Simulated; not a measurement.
**CaTiO3 (I4/mcm): converging the G0W0 gap**

Wanted: a G0W0 gap for CaTiO3 (I4/mcm) that is converged in bands and cutoff, or an estimate of the limit.

Main program and level: unnamed code; G0W0 on LDA, plane waves, PAW.

This is a report of a sequence of runs, with most program output left out.

**1. The starting structure**

Symmetry: I4/mcm, No. 140, tetragonal system. The conventional cell has a = 5.498 Å, b = 5.498 Å, c = 7.783 Å, α = 90.00°, β = 90.00°, γ = 90.00°. Nearest to Ca lie 12 O at 2.63 to 2.87 Å. Ti has 6 O at 1.95 Å nearest. O has 2 Ti at 1.95 Å and 4 Ca at 2.75 Å nearest. Nearest to O lie 2 Ti at 1.95 Å and 4 Ca at 2.63 to 2.87 Å. Farther neighbours and most contacts between anions are not listed.

As a file:

```cif
data_structure
_symmetry_space_group_name_H-M 'P 1'
_symmetry_Int_Tables_number 1
_cell_length_a 5.5008
_cell_length_b 5.5008
_cell_length_c 5.5008
_cell_angle_alpha 120.029
_cell_angle_beta 120.029
_cell_angle_gamma 89.949
_cell_volume 117.65
loop_
_atom_site_label
_atom_site_type_symbol
_atom_site_fract_x
_atom_site_fract_y
_atom_site_fract_z
_atom_site_occupancy
Ca1 Ca 0.75000 0.25000 0.50000 1
Ca2 Ca 0.25000 0.75000 0.50000 1
Ti3 Ti 0.00000 0.00000 0.00000 1
Ti4 Ti 0.50000 0.50000 0.00000 1
O5 O 0.25000 0.25000 0.00000 1
O6 O 0.75000 0.75000 0.00000 1
O7 O 0.72840 0.22840 0.95680 1
O8 O 0.22840 0.27160 0.50000 1
O9 O 0.27160 0.77160 0.04320 1
O10 O 0.77160 0.72840 0.50000 1
```

The cell and positions come from the Crystallography Open Database and are kept as given unless a step says otherwise. The default PAW set here is soft_2. Its files were made with PBE.

**2. 124 empty bands, screening to 60 eV**

Now the one-shot GW correction: screening in the RPA, then the self-energy of the levels asked for.

Input file input.yaml:

```yaml
crystal:
  lattice:
    - [-2.7492, 2.7492, 3.8914]
    - [2.7492, -2.7492, 3.8914]
    - [2.7492, 2.7492, -3.8914]
  atoms:
    - { symbol: Ca, position: [0.75, 0.25, 0.5] }
    - { symbol: Ca, position: [0.25, 0.75, 0.5] }
    - { symbol: Ti, position: [0.0, 0.0, 0.0] }
    - { symbol: Ti, position: [0.5, 0.5, 0.0] }
    - { symbol: O, position: [0.25, 0.25, 0.0] }
    - { symbol: O, position: [0.75, 0.75, 0.0] }
    - { symbol: O, position: [0.7284, 0.2284, 0.9568] }
    - { symbol: O, position: [0.2284, 0.2716, 0.5] }
    - { symbol: O, position: [0.2716, 0.7716, 0.0432] }
    - { symbol: O, position: [0.7716, 0.7284, 0.5] }
kpoints:
  mp_grid: { grid: [4, 4, 4] }
hamiltonian:
  xc: lda
scf:
  occupations: { method: fixed }
gw:
  n_empty_bands: 124
  ecut_chi: 60
  qp_bands: [v3, c3]
  qp_kpoints: band_edges
  screening: { model: contour_deformation }
```

The run is started by

```sh
dft run input.yaml --threads 3 --pin off --max-ram 64512MiB --backend cuda --events-out ev --progress --plain --runs-dir out --devices 1 --max-vram 24GiB  # rebuilt from the run's record
```

Elapsed: 8.1 s, on 1 × NVIDIA H100 80GB HBM3 (shared by 3 runs) with 3 threads of AMD EPYC 7R13 (Zen 3), shared host; peak memory 1.2 GiB; 12 s of CPU time.

This step gave:

```
bands summed                                 : 164
RPA ε∞ on this mesh (eigenvalues)            : 6.477, 6.477, 6.513
plane waves in the screening matrix          : 137
q-points in the mesh                         : 64
G0W0 gap on the mesh                         : 3.676 eV
k of the valence top                         : 0, 0, 0
k of the conduction bottom                   : 0, 0, 0
starting gap on the mesh                     : 1.860 eV
Z at the valence top                         : 0.7247
Z at the conduction bottom                   : 0.7433
least direct G0W0 gap on the computed points : 3.676 eV
```

The gap on the mesh goes from 1.86 eV to 3.68 eV, a correction of +1.82 eV. Between the two edge states, bare exchange in place of the xc potential would open the gap by 12.63 eV, and correlation takes back 10.81 eV.

**3. 351 empty bands, screening to 120 eV**

Another rung: the empty bands reach about as high as the screening cutoff, so the two stay in balance.

Edit input.yaml of step 2 so:

```diff
@@ -23,4 +23,4 @@
 gw:
-  n_empty_bands: 124
-  ecut_chi: 60
+  n_empty_bands: 351
+  ecut_chi: 120
   qp_bands: [v3, c3]
```

The job ended after 12 s (1 × NVIDIA H100 80GB HBM3 (shared by 3 runs) with 3 threads; peak memory 1.6 GiB; 21 s of CPU time).

This step gave:

- bands summed: 391
- RPA ε∞ on this mesh (eigenvalues): 6.414, 6.414, 6.449
- plane waves in the screening matrix: 339
- q-points in the mesh: 64
- G0W0 gap on the mesh: 3.543 eV
- k of the valence top: 0, 0, 0
- k of the conduction bottom: 0, 0, 0
- starting gap on the mesh: 1.860 eV
- Z at the valence top: 0.7163
- Z at the conduction bottom: 0.7379
- least direct G0W0 gap on the computed points: 3.543 eV

Against the run with 4×4×4 mesh, 124 empty bands, screening to 60 eV, the gap moves by −0.13 eV.

**4. 755 empty bands, screening to 200 eV**

Edit input.yaml of step 3 so:

```diff
@@ -23,4 +23,4 @@
 gw:
-  n_empty_bands: 351
-  ecut_chi: 120
+  n_empty_bands: 755
+  ecut_chi: 200.0
   qp_bands: [v3, c3]
```

Run time: 28 s. Hardware: 1 × NVIDIA H100 80GB HBM3 (shared by 3 runs) with 3 threads; peak memory 2.7 GiB; 53 s of CPU time.

This step gave:

```yaml
bands_summed: 795
rpa_eps_infinity_on_this_mesh_eigenvalues: 6.391, 6.391, 6.426
plane_waves_in_the_screening_matrix: 749
g0w0_gap_on_the_mesh: 3.604 eV
k_of_the_valence_top: 0, 0, 0
k_of_the_conduction_bottom: 0, 0, 0
starting_gap_on_the_mesh: 1.860 eV
least_direct_g0w0_gap_on_the_computed_points: 3.604 eV
```

Against the run with 4×4×4 mesh, 351 empty bands, screening to 120 eV, the gap moves by +0.06 eV.

**5. Changing the frequency model: 4×4×4 mesh, 755 empty bands, screening to 200 eV, plasmon pole**

A plasmon pole stands in for the full frequency dependence of the screening; this run shows what that costs in accuracy.

Edit input.yaml of step 4 so:

```diff
@@ -27,2 +27,2 @@
   qp_kpoints: band_edges
-  screening: { model: contour_deformation }
+  screening: { model: godby_needs }
```

Wall time 75 s (1 × NVIDIA H100 80GB HBM3 (shared by 3 runs) with 3 threads); peak memory 6.3 GiB; 2.5 min of CPU time.

This step gave:

- bands summed: 795
- plasmon-pole fit frequency: 30.62 eV
- RPA ε∞ on this mesh (eigenvalues): 6.391, 6.391, 6.426
- plane waves in the screening matrix: 749
- G0W0 gap on the mesh: 3.598 eV
- k of the valence top: 0, 0, 0
- k of the conduction bottom: 0, 0, 0
- starting gap on the mesh: 1.860 eV
- least direct G0W0 gap on the computed points: 3.598 eV

Against the run with 4×4×4 mesh, 755 empty bands, screening to 200 eV, the gap moves by −0.006 eV.

**6. Changing the files and raising the bands: 4×4×4 mesh, 1119 empty bands, screening to 260 eV, hard PAW files**

Other atomic data (hard PAW) test the pseudisation: the cutoff goes from 420 to 930 eV, with the same valence electrons. Bands and screening cutoff change too, so the step is no clean test of the files.

Edit input.yaml of step 5 so:

```diff
@@ -20,2 +20,3 @@
   xc: lda
+  pseudopotentials: { kind: paw, source: dft }
 scf:
@@ -23,6 +24,6 @@
 gw:
-  n_empty_bands: 755
-  ecut_chi: 200.0
+  n_empty_bands: 1119
+  ecut_chi: 260.0
   qp_bands: [v3, c3]
   qp_kpoints: band_edges
-  screening: { model: godby_needs }
+  screening: { model: contour_deformation }
```

It took 2.3 min on 1 × NVIDIA H100 80GB HBM3 (shared by 3 runs) with 3 threads; peak memory 5.7 GiB; 4.3 min of CPU time.

Numbers from this step:

```
bands summed                                 : 1159
RPA ε∞ on this mesh (eigenvalues)            : 6.390, 6.390, 6.426
plane waves in the screening matrix          : 1139
G0W0 gap on the mesh                         : 3.629 eV
k of the valence top                         : 0, 0, 0
k of the conduction bottom                   : 0, 0, 0
starting gap on the mesh                     : 1.857 eV
least direct G0W0 gap on the computed points : 3.629 eV
```

Against the run with 4×4×4 mesh, 755 empty bands, screening to 200 eV, the gap moves by +0.03 eV.

**7. The runs together**

Times are wall times on 1 × NVIDIA H100 80GB HBM3 (shared by 3 runs) with 3 threads of AMD EPYC 7R13 (Zen 3), shared host, good to a factor of about two.

```
 mesh        files            frequency  bands summed  cutoff (eV)  start (eV)  G0W0 (eV)     time  host memory (GiB)
4×4×4  default PAW  contour deformation           164           60       1.860      3.676    8.1 s                1.2
4×4×4  default PAW  contour deformation           391          120       1.860      3.543     12 s                1.6
4×4×4  default PAW  contour deformation           795          200       1.860      3.604     28 s                2.7
4×4×4  default PAW         plasmon pole           795          200       1.860      3.598     75 s                6.3
4×4×4     hard PAW  contour deformation          1159          260       1.857      3.629  2.3 min                5.7
```

The parts of the quasiparticle energy at the two band edges (eV; QP = start + Σx + Σc − Vxc):

```
      run               edge  start      Σx     Σc     Vxc     Z     QP
164 bands        valence top   8.58  -25.72   4.80  -21.07  0.72   8.73
164 bands  conduction bottom  10.44  -12.76  -6.01  -20.74  0.74  12.41
391 bands        valence top   8.58  -25.72   4.50  -21.07  0.72   8.43
391 bands  conduction bottom  10.44  -12.76  -6.45  -20.74  0.74  11.97
795 bands        valence top   8.58  -25.72   4.26  -21.07  0.71   8.19
795 bands  conduction bottom  10.44  -12.76  -6.63  -20.74  0.74  11.79
```

**8. What came out**

* 164 bands, 60 eV: 3.676 eV
* 391 bands, 120 eV: 3.543 eV
* 795 bands, 200 eV: 3.604 eV
* mesh and start: 4×4×4, LDA

What this shows: From 164 to 795 bands the gap moves by −0.07 eV while the time grows 3.4-fold. Σc changes by −0.55 eV at the valence top and −0.62 eV at the conduction bottom, so the levels themselves move more than the gap between them. The gap turns back along the series, so no limit is drawn from it. The plasmon-pole model gives −0.01 eV against contour deformation, 0 % of the correction, and saved no time in this program. With hard PAW files and 1159 bands the gap is 3.63 eV.

[Paths, hosts, dates, memory and timing lines, banners, echoed tables and standing remarks are left out of the program output.]

[Logs are printed without paths, hosts, clocks, repeated set-up lines and the standing remarks that a program may print on its own settings, such as how far it seeks lower states.]

[Runs of the session that timed out or met a known fault of the program may be left out.]

[Cells called generated may have been cut or substituted from an entry of the Crystallography Open Database or the Materials Project.]

[Hosts, paths, dates, database ids (printed as entryN), source tags and the programs' standing remarks are cut or masked in the printed files.]
